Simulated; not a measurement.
# Sb_Zn in ZnO (P6_3mc), charge 0

Wanted: the geometry of Sb_Zn at charge 0 in ZnO (P6_3mc), and the states that it brings. We take a cell of 72 host atoms with 1 Zn taken out and 1 Sb put in.

Calculated with an electronic-structure code; plane-wave PAW DFT, r2SCAN; relaxation and single points of a defect supercell.

**1. Starting point**

The cell holds 72 atoms: 35 Zn, 36 O and 1 Sb. Cell: a = 9.705 Å, b = 9.705 Å, c = 10.424 Å, α = 90.0°, β = 90.0°, γ = 120.0°. It derives from ZnO (space group P6_3mc). Nearest the centre at fractional (0.444, 0.556, 0.500): Sb38 at 0.00 Å, O11 at 1.97 Å, O43 at 1.97 Å, O35 at 1.97 Å, O40 at 1.98 Å, Zn9 at 3.21 Å, Zn41 at 3.21 Å, Zn13 at 3.21 Å.

Coordinates:

```xyz
72
Lattice="9.7047 0.0000 0.0000 -4.8523 8.4045 0.0000 0.0000 0.0000 10.4244" Properties=species:S:1:pos:R:3 pbc="T T T"
Zn    1.6174    0.9338    2.6083
Zn    0.0000    1.8677    0.0022
O     1.6174    0.9338    4.5862
O     0.0000    1.8677    1.9801
Zn    1.6174    0.9338    7.8205
Zn    0.0000    1.8677    5.2144
O     1.6174    0.9338    9.7984
O     0.0000    1.8677    7.1923
Zn    0.0000    3.7353    2.6083
Zn   -1.6174    4.6692    0.0022
O     0.0000    3.7353    4.5862
O    -1.6174    4.6692    1.9801
Zn    0.0000    3.7353    7.8205
Zn   -1.6174    4.6692    5.2144
O     0.0000    3.7353    9.7984
O    -1.6174    4.6692    7.1923
Zn   -1.6174    6.5368    2.6083
Zn   -3.2349    7.4707    0.0022
O    -1.6174    6.5368    4.5862
O    -3.2349    7.4707    1.9801
Zn   -1.6174    6.5368    7.8205
Zn   -3.2349    7.4707    5.2144
O    -1.6174    6.5368    9.7984
O    -3.2349    7.4707    7.1923
Zn    4.8523    0.9338    2.6083
Zn    3.2349    1.8677    0.0022
O     4.8523    0.9338    4.5862
O     3.2349    1.8677    1.9801
Zn    4.8523    0.9338    7.8205
Zn    3.2349    1.8677    5.2144
O     4.8523    0.9338    9.7984
O     3.2349    1.8677    7.1923
Zn    3.2349    3.7353    2.6083
Zn    1.6174    4.6692    0.0022
O     3.2349    3.7353    4.5862
O     1.6174    4.6692    1.9801
Zn    3.2349    3.7353    7.8205
Sb    1.6174    4.6692    5.2144
O     3.2349    3.7353    9.7984
O     1.6174    4.6692    7.1923
Zn    1.6174    6.5368    2.6083
Zn    0.0000    7.4707    0.0022
O     1.6174    6.5368    4.5862
O     0.0000    7.4707    1.9801
Zn    1.6174    6.5368    7.8205
Zn    0.0000    7.4707    5.2144
O     1.6174    6.5368    9.7984
O     0.0000    7.4707    7.1923
Zn    8.0872    0.9338    2.6083
Zn    6.4698    1.8677    0.0022
O     8.0872    0.9338    4.5862
O     6.4698    1.8677    1.9801
Zn    8.0872    0.9338    7.8205
Zn    6.4698    1.8677    5.2144
O     8.0872    0.9338    9.7984
O     6.4698    1.8677    7.1923
Zn    6.4698    3.7353    2.6083
Zn    4.8523    4.6692    0.0022
O     6.4698    3.7353    4.5862
O     4.8523    4.6692    1.9801
Zn    6.4698    3.7353    7.8205
Zn    4.8523    4.6692    5.2144
O     6.4698    3.7353    9.7984
O     4.8523    4.6692    7.1923
Zn    4.8523    6.5368    2.6083
Zn    3.2349    7.4707    0.0022
O     4.8523    6.5368    4.5862
O     3.2349    7.4707    1.9801
Zn    4.8523    6.5368    7.8205
Zn    3.2349    7.4707    5.2144
O     4.8523    6.5368    9.7984
O     3.2349    7.4707    7.1923
```

Known beforehand: the electronic dielectric constant, (5.30, 5.30, 5.34), and the static one, (10.07, 10.07, 10.93), from a response run on this crystal (DFPT, PBEsol) at that run's own cell.

The cell's shortest repeat is 9.7 Å.

Spin is on, and the cell's moment is fixed at 1 μB.

**2. Geometry, r2SCAN**

Random displacements of about 0.05 Å break the site symmetry at the start, so that the relaxation can reach a distorted minimum if there is one. Forces are taken at one point at (¼, ¼, ¼). The electron count is odd, so at least one spin is unpaired; this run locks the moment at 1 μB.

File q0_M1.relax/input.yaml:

```yaml
crystal:
  lattice:
    - [3.23489549, 0.0, 0.0]
    - [-1.61744775, 2.80150168, 0.0]
    - [0.0, 0.0, 5.2122085]
  atoms:
    - { symbol: Zn, position: [0.66666667, 0.33333333, 0.50041752] }
    - { symbol: Zn, position: [0.33333333, 0.66666667, 0.00041752] }
    - { symbol: O, position: [0.66666667, 0.33333333, 0.87989248] }
    - { symbol: O, position: [0.33333333, 0.66666667, 0.37989248] }
  supercell: [3, 3, 2]
  defects: [{ substitution: { at: 37, symbol: Sb } }]
basis:
  ecutwfc: 500
  xc_grid: 2
hamiltonian:
  xc: r2scan
  pseudopotentials: { kind: paw, paw: { folder: soft_1 } }
kpoints:
  mp_grid: { grid: [1, 1, 1], shift: [0.25, 0.25, 0.25] }
magnetization:
  spin_polarized: true
  initial_magnetization: 1
  spin_locking: { lock_magnetization: hard }
scf:
  occupations: { method: fixed }
  max_iter: 100
output:
  forces: true
  charged_corrections: { epsilon: [5.3, 5.3, 5.34], static_epsilon: [10.07, 10.07, 10.93] }
relax:
  f_tol: 0.02
  max_steps: 80
  random_displacement: { amplitude: 0.05, seed: 5816 }
checkpoint:
  write: "../q0_M1.relax.run"
  compress: false
  write_wavefunctions: true
  write_every: 100000
```

The run is started by

```console
$ dft run input.yaml --threads 4 --pin off --max-ram 15073MiB --backend cpu --events-out ev --progress --plain --runs-dir out
```

Numbers of over 12 decimals in the logs are rounded to 6 here.

The log of the run:

```text
[... repeated set-up lines and file paths are left out, and long positions are rounded to six places ...]
Warning: This run holds its total moment fixed (magnetization.spin_locking.lock_magnetization: hard) and mixes its density by anderson or broyden (scf.mixing.algorithm, typed or taken by auto). [...]
Engine: dft, aarch64-unknown-linux-gnu
Pseudopotentials: kind: paw
Pseudopotential: Zn, paw, valence charge 12, recommended cutoff 500 eV (meta_gga), soft_1/Zn.paw
Pseudopotential: O, paw, valence charge 6, recommended cutoff 500 eV (meta_gga), soft_1/O.paw
Pseudopotential: Sb, paw, valence charge 15, recommended cutoff 500 eV (meta_gga), soft_1/Sb.paw
Functional definition: r2SCAN
  parameter k0 = 0.174
  parameter k1 = 0.065
  parameter a1 = 4.9479
  exchange = r2scan_x(k0 = k0, k1 = k1, a1 = a1)
  correlation = r2scan_c
Crystal: 72 atoms, lattice volume = 850.248 Å³
Basis set: ecut = 500 eV, 21561 PW (Γ), exchange–correlation on 144×144×160 points (8 copies of the dense FFT grid, shifted against one another)
Bands: 398, of which v1, the nominal top of the filled ones, is band 326 counted from 1 (325 counted from 0)
Symmetry: 1 space group operations
k-points: 1
Non-local potential: Zn, projectors of the file, l = 0: 2, l = 1: 2, l = 2: 3, l = 3: 1
Non-local potential: O, projectors of the file, l = 0: 2, l = 1: 2, l = 2: 1
Non-local potential: Sb, projectors of the file, l = 0: 2, l = 1: 2, l = 2: 2, l = 3: 1
PAW form: soft (Blöchl's): semilocal exchange-correlation on the pseudo side does not see the compensation charge
PAW frozen core: Zn, regenerated for the run's functional (the file was generated under x = pbe(κ = 0.804, μ = 0.219515), c = pbe(β = 0.066725))
PAW frozen core: O, regenerated for the run's functional (the file was generated under x = pbe(κ = 0.804, μ = 0.219515), c = pbe(β = 0.066725))
PAW frozen core: Sb, regenerated for the run's functional (the file was generated under x = pbe(κ = 0.804, μ = 0.219515), c = pbe(β = 0.066725))
PAW one-centre angular grid: Zn, 590 points (default); XC on 160 Gauss nodes
PAW one-centre angular grid: O, 302 points (default); XC on 160 Gauss nodes
PAW one-centre angular grid: Sb, 590 points (default); XC on 160 Gauss nodes
Initial density: superposition of atomic densities (chi_scale 0.1, normalization cell, long waves kept (reshape's long-wave potential 0.11 eV rms))
Starting moments: Σ|m| = 1 μB on 72 of 72 sites
Initial wavefunctions: pseudopotential atomic-orbital guess
Functional: x = r2scan, c = r2scan; τ floored in thin density (d = 2e-4 eV/Å³)
SCF iter   1: F=—  HF=-143404.487904 eV  |F-HF|=—  |Δ(HF+E_count)|=         —  Δρ=6.25e-2 (↑6.00e-2 ↓6.25e-2)  dr2=7.21e1  dr2_τ=4.19e-1  dr2_m=2.19e-2  M=1.000 μB ∫|m|=1.009 μB  β_m=1.20  ethr=3.10e-3  ⟨swp⟩=5.0  Hψ=2910  notcnv=0  defer=140
preconditioner: auto → Resta (q_TF=auto, 2.610 Å⁻¹)  ε∞=5.5  [insulator: Δε(μ)=0.552 eV  Ē_g=15.247 eV  n_scr=242 (ndim 8)  ℏωp=32.5 eV  f_vac=0.000  ε∞_Penn≈5.5]
spin=Collinear: Resta preconditioning applied to the charge; magnetization (m = ρ↑ − ρ↓) channel mixes plain (no charge-response kernel on spin).
SCF iter   2: F=—  HF=-143389.100143 eV  |F-HF|=—  |Δ(HF+E_count)|=    1.54e1  Δρ=3.26e-2 (↑3.26e-2 ↓3.23e-2)  dr2=2.34e1  dr2_τ=8.61e-2  dr2_m=1.35e-3  M=1.000 μB ∫|m|=1.057 μB  β_m=1.20  ethr=3.10e-3  ⟨swp⟩=2.0  Hψ=1444  notcnv=0  defer=138  κ⁻¹=1.0e0(r=1)
SCF iter   3: F=—  HF=-143386.120109 eV  |F-HF|=—  |Δ(HF+E_count)|=    2.98e0  Δρ=8.73e-3 (↑8.65e-3 ↓8.73e-3)  dr2=2.67e0  dr2_τ=1.56e-2  dr2_m=1.61e-3  M=1.000 μB ∫|m|=1.080 μB  β_m=1.20  ethr=3.10e-3  ⟨swp⟩=3.0  Hψ=1376  notcnv=0  defer=139  κ⁻¹=1.7e-2(r=2)
SCF iter   4: F=—  HF=-143385.627948 eV  |F-HF|=—  |Δ(HF+E_count)|=   4.92e-1  Δρ=4.53e-3 (↑4.34e-3 ↓4.53e-3)  dr2=4.89e-1  dr2_τ=6.46e-3  dr2_m=2.00e-3  M=1.000 μB ∫|m|=1.065 μB  β_m=1.20  ethr=4.10e-4  ⟨swp⟩=2.0  Hψ=1478  notcnv=0  defer=140  κ⁻¹=8.5e-3(r=3)
SCF iter   5: F=—  HF=-143385.970594 eV  |F-HF|=—  |Δ(HF+E_count)|=   3.43e-1  Δρ=3.72e-3 (↑3.72e-3 ↓3.54e-3)  dr2=1.93e-1  dr2_τ=1.54e-3  dr2_m=1.69e-4  M=1.000 μB ∫|m|=1.066 μB  β_m=1.20  ethr=7.51e-5  ⟨swp⟩=3.0  Hψ=1274  notcnv=0  defer=141  κ⁻¹=7.8e-4(r=4)
SCF iter   6: F=—  HF=-143386.066301 eV  |F-HF|=—  |Δ(HF+E_count)|=   9.57e-2  Δρ=1.14e-3 (↑7.96e-4 ↓1.14e-3)  dr2=2.25e-2  dr2_τ=1.92e-4  dr2_m=5.87e-4  M=1.000 μB ∫|m|=1.067 μB  β_m=1.20  ethr=2.96e-5  ⟨swp⟩=2.5  Hψ=1513  notcnv=0  defer=141  κ⁻¹=2.5e-4(r=5)
SCF iter   7: F=—  HF=-143386.052610 eV  |F-HF|=—  |Δ(HF+E_count)|=   1.37e-2  Δρ=5.72e-4 (↑5.72e-4 ↓5.37e-4)  dr2=6.51e-3  dr2_τ=5.59e-5  dr2_m=1.60e-5  M=1.000 μB ∫|m|=1.066 μB  β_m=1.20  ethr=3.45e-6  ⟨swp⟩=2.0  Hψ=666  notcnv=0  defer=141  κ⁻¹=4.0e-5(r=6)
SCF iter   8: F=—  HF=-143386.053217 eV  |F-HF|=—  |Δ(HF+E_count)|=   6.08e-4  Δρ=3.40e-4 (↑3.40e-4 ↓3.23e-4)  dr2=1.12e-3  dr2_τ=1.32e-5  dr2_m=3.43e-6  M=1.000 μB ∫|m|=1.066 μB  β_m=1.20  ethr=1.00e-6  ⟨swp⟩=2.0  Hψ=1235  notcnv=0  defer=141  κ⁻¹=9.6e-6(r=7)
SCF iter   9: F=—  HF=-143386.059547 eV  |F-HF|=—  |Δ(HF+E_count)|=   6.33e-3  Δρ=3.13e-4 (↑3.12e-4 ↓3.13e-4)  dr2=1.29e-3  dr2_τ=4.89e-6  dr2_m=3.55e-7  M=1.000 μB ∫|m|=1.065 μB  β_m=1.20  ethr=1.73e-7  ⟨swp⟩=2.0  Hψ=1306  notcnv=0  defer=141  κ⁻¹=3.0e-6(r=8)
SCF iter  10: F=—  HF=-143386.060657 eV  |F-HF|=—  |Δ(HF+E_count)|=   1.11e-3  Δρ=1.09e-4 (↑1.09e-4 ↓1.08e-4)  dr2=2.51e-4  dr2_τ=9.45e-7  dr2_m=1.18e-7  M=1.000 μB ∫|m|=1.066 μB  β_m=1.20  ethr=1.73e-7  ⟨swp⟩=2.0  Hψ=1229  notcnv=0  defer=141  κ⁻¹=5.4e-7(r=8)
SCF iter  11: F=—  HF=-143386.060487 eV  |F-HF|=—  |Δ(HF+E_count)|=   1.70e-4  Δρ=5.41e-5 (↑5.41e-5 ↓5.17e-5)  dr2=7.01e-5  dr2_τ=4.17e-7  dr2_m=2.02e-7  M=1.000 μB ∫|m|=1.066 μB  β_m=1.20  ethr=3.85e-8  ⟨swp⟩=2.0  Hψ=1211  notcnv=0  defer=141  κ⁻¹=3.9e-6(r=8)
SCF iter  12: F=—  HF=-143386.060439 eV  |F-HF|=—  |Δ(HF+E_count)|=   4.79e-5  Δρ=1.64e-5 (↑1.64e-5 ↓1.57e-5)  dr2=3.64e-6  dr2_τ=3.79e-8  dr2_m=8.07e-8  M=1.000 μB ∫|m|=1.065 μB  β_m=1.20  ethr=1.54e-9  ⟨swp⟩=3.0  Hψ=2758  notcnv=0  κ⁻¹=3.3e-6(r=8)
SCF iter  13: F=-143386.060441 eV  HF=-143386.060440 eV  |F-HF|=1.13e-6  |Δ(HF+E_count)|=   5.38e-7  Δρ=7.59e-6 (↑7.28e-6 ↓7.59e-6)  dr2=8.45e-7  dr2_τ=1.63e-8  dr2_m=3.97e-9  M=1.000 μB ∫|m|=1.066 μB  ethr=5.59e-10  ⟨swp⟩=3.0  Hψ=2094  notcnv=0
SCF 1 converged in 13 iterations: F = -143386.060441 eV  dr2 = 8.45e-7
  greatest PAW one-centre occupation: 0.996 electrons in one spin orbital (limit 2), on the Sb atom at site 37 (counted from 0), in its partial waves of l = 2
[...]
relax step   8: F+E_penalty+E_count = -143387.91222465 eV  Δ(F+E_penalty+E_count) = -5.365e-3 eV  max|allowed force component| = 1.491e-1 eV/Å  Δτ_max = 0.0882 Å  (10 SCF iters, dr2 threshold 4.50e-7 eV, accepted)
relax step   9: F+E_penalty+E_count = -143387.91130550 eV  Δ(F+E_penalty+E_count) = +9.192e-4 eV  max|allowed force component| = 3.379e-1 eV/Å  Δτ_max = 0.1791 Å  (8 SCF iters, dr2 threshold 2.22e-5 eV, rejected (line search))
relax step  10: F+E_penalty+E_count = -143387.92432579 eV  Δ(F+E_penalty+E_count) = -1.210e-2 eV  max|allowed force component| = 8.798e-2 eV/Å  Δτ_max = 0.0853 Å  (12 SCF iters, accepted)
relax step  11: F+E_penalty+E_count = -143387.91148775 eV  Δ(F+E_penalty+E_count) = +1.284e-2 eV  max|allowed force component| = 2.477e-1 eV/Å  Δτ_max = 0.1000 Å  (10 SCF iters, dr2 threshold 2.70e-6 eV, rejected (line search))
relax step  12: F+E_penalty+E_count = -143387.93092482 eV  Δ(F+E_penalty+E_count) = -6.599e-3 eV  max|allowed force component| = 1.139e-1 eV/Å  Δτ_max = 0.0487 Å  (12 SCF iters, accepted)
relax step  13: F+E_penalty+E_count = -143387.92644138 eV  Δ(F+E_penalty+E_count) = +4.483e-3 eV  max|allowed force component| = 4.141e-1 eV/Å  Δτ_max = 0.0500 Å  (8 SCF iters, dr2 threshold 4.52e-6 eV, rejected (line search))
relax step  14: F+E_penalty+E_count = -143387.93362461 eV  Δ(F+E_penalty+E_count) = -2.700e-3 eV  max|allowed force component| = 4.817e-2 eV/Å  Δτ_max = 0.0244 Å  (11 SCF iters, accepted)
relax step  15: F+E_penalty+E_count = -143387.93469312 eV  Δ(F+E_penalty+E_count) = -1.069e-3 eV  max|allowed force component| = 1.393e-2 eV/Å  Δτ_max = 0.0240 Å  (9 SCF iters, dr2 threshold 4.15e-7 eV, accepted)
iter 1 solved again at ethr=6.41e-12 eV; its pass at ethr=3.10e-3 eV (dr2=4.18e-8 eV) is discarded
SCF iter   1: F=—  HF=-143387.934693 eV  |F-HF|=—  |Δ(HF+E_count)|=         —  Δρ=1.42e-6 (↑1.42e-6 ↓1.37e-6)  dr2=4.16e-8  dr2_τ=4.26e-10  dr2_m=2.82e-10  M=1.000 μB ∫|m|=1.065 μB  β_m=1.20  ethr=6.41e-12  ⟨swp⟩=2.0  Hψ=2626  notcnv=0  defer=134
SCF iter   2: F=-143387.934693 eV  HF=-143387.934693 eV  |F-HF|=3.64e-9  |Δ(HF+E_count)|=   2.91e-9  Δρ=1.00e-6 (↑1.00e-6 ↓9.86e-7)  dr2=2.37e-8  dr2_τ=1.94e-10  dr2_m=1.99e-11  M=1.000 μB ∫|m|=1.065 μB  ethr=6.39e-12  ⟨swp⟩=3.0  Hψ=2106  notcnv=0
SCF 16 converged in 2 iterations: F = -143387.934693 eV  dr2 = 2.37e-8
relax step  16: F+E_penalty+E_count = -143387.93469313 eV  Δ(F+E_penalty+E_count) = -5.326e-9 eV  max|allowed force component| = 1.393e-2 eV/Å  Δτ_max = 0.0000 Å  (2 SCF iters, accepted)
NSCF: frozen V_eff on 1 k-points
the band table was solved once a step of the walk had ended and its energy, with any forces and stress, was formed, with the checks that follow a solve (3089 applications of the Hamiltonian). They found nothing against the state; [...]
iter 1 solved again at ethr=3.65e-12 eV; its pass at ethr=3.10e-3 eV (dr2=2.38e-8 eV) is discarded
SCF iter   1: F=—  HF=-143387.934693 eV  |F-HF|=—  |Δ(HF+E_count)|=         —  Δρ=1.00e-6 (↑1.00e-6 ↓9.86e-7)  dr2=2.37e-8  dr2_τ=1.94e-10  dr2_m=2.01e-11  M=1.000 μB ∫|m|=1.065 μB  β_m=1.20  ethr=3.65e-12  ⟨swp⟩=3.0  Hψ=2851  notcnv=0
SCF iter   2: F=-143387.934693 eV  HF=-143387.934693 eV  |F-HF|=2.71e-9  |Δ(HF+E_count)|=   2.62e-9  Δρ=7.45e-7 (↑7.45e-7 ↓7.40e-7)  dr2=1.50e-8  dr2_τ=1.10e-10  dr2_m=1.82e-12  M=1.000 μB ∫|m|=1.065 μB  ethr=3.64e-12  ⟨swp⟩=2.5  Hψ=1456  notcnv=0
SCF 17 converged in 2 iterations: F = -143387.934693 eV  dr2 = 1.50e-8
NSCF: frozen V_eff on 1 k-points
the band table was solved once a step of the walk had ended and its energy, with any forces and stress, was formed, with the checks that follow a solve (2250 applications of the Hamiltonian). They found nothing against the state; [...]
SCF converged after 2 iterations
Stability not checked: this state was not tested for a lower state beside it, because the mixer in use, unlike msr1, does not test its closes by its own steps (another_mixer; see scf.mixing.algorithm and scf.lower_state_search)
Magnetization: 1.0000 μB (326.0000 up, 325.0000 down)
Absolute magnetization: 1.0785 μB (∫|ρ↑−ρ↓|, with the PAW one-centre terms)
Spin contamination: 0.0006 ħ² per cell (⟨S²⟩ above its minimum at these occupations)
Per-site moments (μB) at R_I (Å): [(0.0017834, 0.807709), (0.00149089, 0.802547), (0.00875469, 0.806537), [... 69 left out ...]
Free energy (F): -143387.934693 eV
Harris-Foulkes:  -143387.934693 eV  (|F-HF|=2.71e-9)
Internal energy: -143387.934693 eV  (E = F + TS)
E sigma→0 (E₀):  -143387.934693 eV
Fermi energy:    9.740934 (↑ 9.740934, ↓ 7.577696) eV
--- Per-component energies (eV) ---
  E_band       = 772.379522
  E_kinetic    = 11370.100307
  E_local      = -79347.025242  (includes V_loc(G=0)·N_el)
  E_nonlocal   = 31368.051639
  E_hartree    = 29989.555833
  E_xc         = -5072.605155
  E_vxc        = -5539.536364  (∫ρ·V_xc dr)
  E_paw        = -77648.585705  (= ΣΔE_a)
  E_vpaw       = -17384.817656  (= ΣTr[D̂ρ^β])
  E_aug_tail   = 0.011685  (compensation charges beyond the density's cutoff)
  E_vtau       = 326.484113  (kinetic-family band-sum trace: ∫τ·v_τ [+ j·A + Jᵃ·Aᵃ] dr)
  E_ewald      = -54040.402642
  E_core_change = -7.035414  (= ΣΔE_core)
  E_smearing   = -0.000000  (= −TS)
  E_closure    = 0.000000  (closes the sum)
  Σ components = -143387.934693   (vs F -143387.934693, Δ=0.00e0)
--- Forces (eV/Å), atoms counted from 1 ---
  atom   1  Zn    -0.00154142    -0.00241330     0.00297605
  atom   2  Zn     0.00089418     0.00112563    -0.00294279
  [... 6 atoms left out ...]
  atom   9  Zn    -0.00671387    -0.00377243     0.00616169
  [... 1 atom left out ...]
  atom  11  O     -0.00629336    -0.00234127    -0.00228047
  [... 1 atom left out ...]
  atom  13  Zn    -0.00055067     0.00665208     0.00204166
  [... 19 atoms left out ...]
  atom  33  Zn     0.00424588     0.00074435     0.00128558
  [... 1 atom left out ...]
  atom  35  O      0.00348315    -0.00206031     0.00814546
  [... 2 atoms left out ...]
  atom  38  Sb     0.00851273    -0.00425686     0.00645856
  [... 1 atom left out ...]
  atom  40  O     -0.00199705    -0.00162428     0.00158762
  atom  41  Zn     0.00376076     0.00579847     0.01281111
  [... 1 atom left out ...]
  atom  43  O      0.00052513     0.00719099    -0.00494585
  [... 1 atom left out ...]
  atom  45  Zn    -0.00413736    -0.00135569     0.00086827
  [... 27 atoms left out ...]
  max |Σ_I F_I| component: 1.77e-2 eV/Å
--- Band table (eV) ---
  k-point 0 ↑: bands = ["-22.3772", "-22.3606", "-22.2811", "-22.2771", [... 390 left out ...] "17.7967", "17.9206", "17.9846", "18.0462"]
  k-point 0 ↓: bands = ["-22.3702", "-22.3482", "-22.2777", "-22.2639", [... 390 left out ...] "17.8311", "17.9556", "18.0197", "18.0757"]
--- Relaxed structure (16 steps of the walk, 12 accepted, 0 SCFs on fresh bases) ---
  F+E_penalty+E_count = -143387.93469313 eV   max|allowed force component| = 1.393e-2 eV/Å
  atoms:
    - { symbol: Zn, position: [0.220979, 0.109182, 0.250667] }
    - { symbol: Zn, position: [0.107142, 0.215887, 0.002009] }
    [... 6 atoms left out ...]
    - { symbol: Zn, position: [0.222235, 0.444664, 0.232536] }
    [... 1 atom left out ...]
    - { symbol: O, position: [0.229224, 0.450069, 0.428718] }
    [... 1 atom left out ...]
    - { symbol: Zn, position: [0.211420, 0.439179, 0.764027] }
    [... 19 atoms left out ...]
    - { symbol: Zn, position: [0.555602, 0.443873, 0.229871] }
    [... 1 atom left out ...]
    - { symbol: O, position: [0.555506, 0.444678, 0.425506] }
    [... 2 atoms left out ...]
    - { symbol: Sb, position: [0.447626, 0.552636, 0.515356] }
    [... 1 atom left out ...]
    - { symbol: O, position: [0.442791, 0.555578, 0.760524] }
    - { symbol: Zn, position: [0.554709, 0.776929, 0.231744] }
    [... 1 atom left out ...]
    - { symbol: O, position: [0.549943, 0.770219, 0.428067] }
    [... 1 atom left out ...]
    - { symbol: Zn, position: [0.559940, 0.787117, 0.763876] }
    [... 27 atoms left out ...]
```

Elapsed: 18 min, on 4 threads of Arm Neoverse V2, shared host; peak memory 5.1 GiB; 71 min of CPU time.

Relaxation path:

| step | energy less that of the first step (eV) | largest force component (eV/Å) |
| --- | --- | --- |
| 1 | 0.0000 | 1.7120 |
| 2 | -1.1867 | 0.8199 |
| 3 | -1.7788 | 0.2272 |
| 4 | -1.8164 | 0.4780 |
| 5 | -1.8153 | 0.2366 |
| 6 | -1.8442 | 0.0550 |
| 7 | -1.8464 | 0.0849 |
| 8 | -1.8518 | 0.1491 |
| 9 | -1.8509 | 0.3379 |
| 10 | -1.8639 | 0.0880 |
| 11 | -1.8510 | 0.2477 |
| 12 | -1.8705 | 0.1139 |
| 13 | -1.8660 | 0.4141 |
| 14 | -1.8732 | 0.0482 |
| 15 | -1.8743 | 0.0139 |
| 16 | -1.8743 | 0.0139 |

Relaxation steps 5, 9, 11, 13 were tried and not accepted.

The atoms that moved most (Å, from the sites as typed, ahead of the random displacement, the mean shift of all atoms taken out):

| atom | dx | dy | dz | length |
| --- | --- | --- | --- | --- |
| O40 | -0.013 | 0.001 | 0.733 | 0.733 |
| Zn33 | 0.006 | -0.004 | -0.214 | 0.214 |
| Zn41 | -0.001 | -0.006 | -0.195 | 0.195 |
| Zn9 | 0.002 | 0.003 | -0.187 | 0.187 |
| Zn34 | -0.008 | 0.001 | -0.185 | 0.185 |
| Zn13 | -0.076 | -0.043 | 0.142 | 0.167 |
| O15 | -0.087 | -0.045 | 0.133 | 0.165 |
| Sb38 | 0.048 | -0.024 | 0.156 | 0.164 |

The largest force component ends at 0.0139 eV/Å, within the tolerance of 0.02 eV/Å. The energy fell by 1.87 eV, counted from the randomly displaced start.

Neighbours of Sb38 at the end:

| atom | distance (Å) |
| --- | --- |
| O35 | 2.042 |
| O43 | 2.044 |
| O11 | 2.047 |
| O40 | 2.557 |
| Zn37 | 3.203 |
| Zn62 | 3.233 |
| Zn30 | 3.236 |
| Zn45 | 3.255 |
| Zn70 | 3.257 |
| Zn6 | 3.262 |
| Zn13 | 3.265 |
| Zn46 | 3.311 |

(Continued in part 2 of 2.)

[Logs are printed without paths, hosts, clocks, repeated set-up lines and the standing remarks that a program may print on its own settings, such as how far it seeks lower states.]

[Hosts, paths, dates, database ids (printed as entryN), source tags and the programs' standing remarks are cut or masked in the printed files.]

[A defect's name tells the site on which it was built; relaxed atoms can leave that site.]

[For some hosts the program warned that the k-mesh of the response run may be too coarse for force constants and the static dielectric constant; such warnings are not shown here.]
